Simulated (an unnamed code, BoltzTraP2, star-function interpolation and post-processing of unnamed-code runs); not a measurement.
# Band filling, carrier mass and thermopower of degenerate n-type 3C-SiC at 600 K

I have a full-band transport calculation for cubic silicon carbide (3C-SiC) doped far into degeneracy, and I want to know whether its Fermi level is sensible. The level fixes how far filled states push up the absorption threshold (the Burstein-Moss shift). The carrier mass and thermopower at that level are what I would need to read transport data on such a film.

The gap is indirect, from Γ to X. A phonon or an impurity supplies the missing momentum, so the threshold still starts from the valence top at Γ, and band filling raises it by the height of the Fermi level above the X minimum. The valence dispersion that enters the shift of a direct gap does not enter here.

## What goes in

The starting structure came from the Crystallography Open Database; cell and atoms were relaxed with LDA, and the bands computed with RPBE. Each X point carries one whole ellipsoid, because zone-boundary points that differ by a reciprocal lattice vector are the same valley. That leaves three.

| quantity | symbol | value | unit | origin |
| --- | --- | --- | --- | --- |
| temperature | $T$ | 600 | K | chosen condition |
| electron density | $n$ | 1.00×10²¹ | cm⁻³ | chosen condition |
| longitudinal mass of the conduction valley at the X point | $m_l$ | 0.661 | m₀ | computed [1] |
| transverse mass (twofold) of the conduction valley at the X point | $m_t$ | 0.225 | m₀ | computed [1] |
| number of equivalent valleys | $g$ | 3 | – | computed [1] |
| non-parabolicity α of E(1 + αE) = ħ²k²/2m, from the computed band at two small steps from the extremum, mean over the light directions | $\alpha$ | 0.25 | 1/eV | computed [1] |

[1] Computed: unnamed code, DFT RPBE, scalar-relativistic, plane waves, PAW.

Constants: $k_B$ = 8.6173×10⁻⁵ eV/K; $\hbar^2/2m_0$ = 3.81 eV Å².

## Filling the valleys

I take the doping as a carrier density in unchanged bands, and describe each valley by Kane's form with one $\alpha$ for all directions:

$$E(1+\alpha E)=\frac{\hbar^2}{2}\left(\frac{k_l^2}{m_l}+\frac{k_{t1}^2+k_{t2}^2}{m_t}\right).$$

With $\kappa_i=k_i\sqrt{m_d/m_i}$ the right side becomes $\hbar^2\kappa^2/2m_d$. Volumes in $k$ space are preserved if $m_d^3=m_lm_t^2$, so the ellipsoid maps on a sphere. Counting two spins,

$$n=\frac{2g}{(2\pi)^3}\int_0^{k_F}4\pi\kappa^2\,d\kappa=\frac{g\,k_F^3}{3\pi^2}.$$

The numbers, with $1\ \text{cm}^{-3}=10^{-24}\ \text{Å}^{-3}$:

$$m_d=(0.661\times0.225^2)^{1/3}\,m_0=0.322\,m_0$$

$$k_F=\left(\frac{3\pi^2\times1.00\times10^{21}\times10^{-24}}{3}\right)^{1/3}\text{Å}^{-1}=0.2145\ \text{Å}^{-1}$$

A parabola ($\alpha=0$) would give

$$E_0=\frac{\hbar^2k_F^2}{2m_d}=\frac{3.81\times0.2145^2}{0.322}\ \text{eV}=0.5444\ \text{eV}.$$

Kane's band holds the same electrons within the same $k_F$, so $E_F(1+\alpha E_F)=E_0$. The positive root is

$$E_F=\frac{\sqrt{1+4\alpha E_0}-1}{2\alpha}=\frac{\sqrt{1+4\times0.25\times0.5444}-1}{2\times0.25}\ \text{eV}=0.4855\ \text{eV}.$$

## Warming to 600 K

$$k_BT=8.6173\times10^{-5}\times600\ \text{eV}=0.05170\ \text{eV}$$

This is about a tenth of $E_F$, so I expand in it. Let $D(E)$ be the density of states, $N(E)$ its integral from the band edge and $f$ the Fermi function. Integrating by parts and expanding $N$ about $\mu$,

$$n=\int N(E)\left(-\frac{\partial f}{\partial E}\right)dE\approx N(\mu)+\frac{(k_BT)^2}{2}D'(\mu)\,I,$$

$$I=\int_{-\infty}^{\infty}\frac{x^2e^x\,dx}{(e^x+1)^2}=4\sum_{j=1}^{\infty}\frac{(-1)^{j+1}}{j^2}=\frac{\pi^2}{3}.$$

Since $n=N(E_F)$ and $N(\mu)\approx N(E_F)+D(E_F)(\mu-E_F)$,

$$\mu=E_F-\frac{\pi^2}{6}(k_BT)^2\frac{D'}{D}.$$

From $D\propto\kappa^2\,d\kappa/dE$ I get $D\propto\sqrt{E(1+\alpha E)}\,(1+2\alpha E)$, hence

$$\frac{D'}{D}=\frac{1+2\alpha E_F}{2E_0}+\frac{2\alpha}{1+2\alpha E_F}.$$

$$\frac{D'}{D}=\left(\frac{1+2\times0.25\times0.4855}{2\times0.5444}+\frac{2\times0.25}{1+2\times0.25\times0.4855}\right)\text{eV}^{-1}=1.544\ \text{eV}^{-1}$$

$$\mu_K=\left(0.4855-\frac{\pi^2}{6}\times0.05170^2\times1.544\right)\text{eV}=0.4787\ \text{eV}$$

For the parabola $D'/D=1/2E_0$, and

$$\mu_{par}=\left(0.5444-\frac{\pi^2}{12}\times\frac{0.05170^2}{0.5444}\right)\text{eV}=0.5404\ \text{eV}.$$

## Mass at the Fermi level

Differentiating Kane's form gives $v_i=\hbar k_i/[m_i(1+2\alpha E)]$. I assume a constant relaxation time $\tau$, as the full calculation does. On the sphere $\kappa_i^2$ averages to $\kappa^2/3$, and the three valleys together average $1/m_i$ over the axes:

$$\sigma(E)=e^2\tau D(E)\langle v_x^2\rangle=\frac{e^2\tau N(E)}{m_c(E)},\qquad m_c(E)=\frac{3(1+2\alpha E)}{1/m_l+2/m_t}.$$

Conduction thus takes the harmonic mean of the masses, where counting states took the geometric mean.

$$m_c(E_F)=\frac{3}{1/0.661+2/0.225}\,(1+2\times0.25\times0.4855)\,m_0=0.358\,m_0$$

## Thermopower

For carriers of charge $q=-e$,

$$S=\frac{1}{qT}\,\frac{\int\sigma(E)(E-\mu)(-\partial f/\partial E)\,dE}{\int\sigma(E)(-\partial f/\partial E)\,dE}\approx\frac{\pi^2}{3}\frac{k_B^2T}{q}\frac{d\ln\sigma}{dE}.$$

The last form keeps the linear term of $\sigma$ about $\mu$ and uses the integral $I$ again; I evaluate the slope at $E_F$. With $N\propto[E(1+\alpha E)]^{3/2}$,

$$\frac{d\ln\sigma}{dE}=\frac{3(1+2\alpha E_F)}{2E_0}-\frac{2\alpha}{1+2\alpha E_F}=(3.424-0.4023)\ \text{eV}^{-1}.$$

With $k_B/e=86.173\ \mu\text{V/K}$,

$$S_K=-\frac{\pi^2}{3}\times86.173\times0.05170\times(3.424-0.4023)\ \mu\text{V/K}=-44.3\ \mu\text{V/K}.$$

The parabola has the slope $3/2E_0$:

$$S_{par}=-\frac{\pi^2}{2}\times86.173\times\frac{0.05170}{0.5444}\ \mu\text{V/K}=-40.4\ \mu\text{V/K}.$$

## Against the full bands

| quantity | estimate | reference | unit | estimate less reference |
| --- | --- | --- | --- | --- |
| chemical potential from the band edge, parabolic | 0.5404 | 0.4874 (a) | eV | +0.0530 (+10.9 %) |
| chemical potential from the band edge, Kane | 0.4787 | 0.4874 (a) | eV | −0.0087 (−1.8 %) |
| conductivity mass ne²τ/σ | 0.358 | 0.360 (b) | m₀ | −0.0020 (−0.6 %) |
| thermopower, Kane | −44.3 | −42.9 (a) | μV/K | −1.4 (−3.3 %) |
| thermopower, parabolic | −40.4 | −42.9 (a) | μV/K | +2.5 (+5.8 %) |

(a) Full calculation: unnamed-code runs, post-processed by BoltzTraP2 26.3.1, DFT RPBE, scalar-relativistic, plane waves, PAW; rigid bands, constant relaxation time.

(b) Full calculation: star-function interpolation and post-processing of unnamed-code runs, DFT RPBE, scalar-relativistic, plane waves, PAW.

The parabola puts the chemical potential 53 meV too high because the real band rises more slowly away from its edge. Kane's form removes most of that and ends 9 meV too low. The masses agree: the difference is no larger than the thermal terms I dropped, which are of relative order $(k_BT/E_F)^2$, roughly one per cent.

My first suspect for the 9 meV is $\alpha$, which was fitted within a few hundredths of an inverse ångström of X and is used here several times farther out. At fixed $E_0$, $dE_F/d\alpha=-E_F^2/(1+2\alpha E_F)$, about $-0.2\ \text{eV}^2$, so lowering $\alpha$ by 0.05 eV⁻¹ would close the gap. It would also make the thermopower less negative, as the reference asks. But it would lower $m_c$ by 3 to 4 per cent and spoil that agreement, so a smaller common $\alpha$ is not the whole answer.

A direction-dependent $\alpha$ fits the pattern better. The fit used only the light, transverse directions, which dominate $m_c$, while the level also depends on the long axis. The computed bands show that along this axis the energy stays close to its edge parabola out to the Fermi surface, so the common $\alpha$ puts it too low there. Midway between the two transverse axes the opposite holds: the band bends more than $\alpha$ allows. The two errors act on the level in opposite directions, and I have not worked out the share of each in the 9 meV. The reference may contribute too: its $24\times24\times24$ mesh has a step of roughly 0.1 Å⁻¹, only about half of $k_F$.

So the Fermi level of the full calculation is sensible for these bands: simple valley filling reproduces it to about two per cent. This tests my band model, not the functional, since both sides use the same Kohn-Sham bands.

## What I would use it for

Band filling puts the chemical potential about 0.48 eV above the conduction edge. I would not read a carrier density from an optical threshold with that number alone. Many-body gap narrowing acts against the shift and may amount to a tenth of an eV or more, and at 600 K the Fermi step is itself roughly 0.2 eV wide. Since $E_0\propto n^{2/3}$, an error of 0.1 eV in the shift means roughly a third in $n$. Band tails, and dopants that give no carrier, add to the doubt.

The mass is the more useful result. With a Hall density and a measured conductivity it gives $\tau=m_c\sigma/ne^2$. Semilocal functionals tend to make light masses too small; an error of ten per cent passes straight into $\tau$, which is tolerable when comparing films. The same error in all masses would move the Fermi level by about 0.04 eV.

The thermopower I would trust for sign and order of magnitude only. If $\tau\propto E^r$, the parabolic slope becomes $(3/2+r)/E_0$: acoustic phonons, with $r=-1/2$, take away a third, and weakly screened ionised impurities, with $r$ near $3/2$, double it. The scattering law has to be known before $S$ can serve as a gauge of $n$.

Measured cost of this study's runs, whether or not they are used above (SiC, 2 atoms), all on 2 threads of Arm Neoverse V2, shared host:

| program | run | level | k-mesh | cutoff | dense mesh | runs | wall time |
| --- | --- | --- | --- | --- | --- | --- | --- |
| unnamed code | cell relaxation | LDA | 10×10×10 | 420 eV | – | 2 | 1.1 to 3.8 s each |
| unnamed code | relaxation of atoms and states at listed k-points | LDA | 8×8×8 | 420 eV | – | 2 | 3 s each |
| unnamed code | SCF | RPBE | 10×10×10 | 420 eV | – | 1 | 0.71 s |
| unnamed code | SCF, dense-mesh levels and bands, from a saved state | RPBE | 10×10×10 | 420 eV | 24×24×24 | 1 | 3.5 s |
| unnamed code | SCF and states at listed k-points, from a saved state | RPBE | 10×10×10 | 420 eV | – | 1 | 1.4 s |
| BoltzTraP2 | BoltzTraP2 interpolation and integration | RPBE | – | – | 24×24×24 | 1 | 8.3 s |
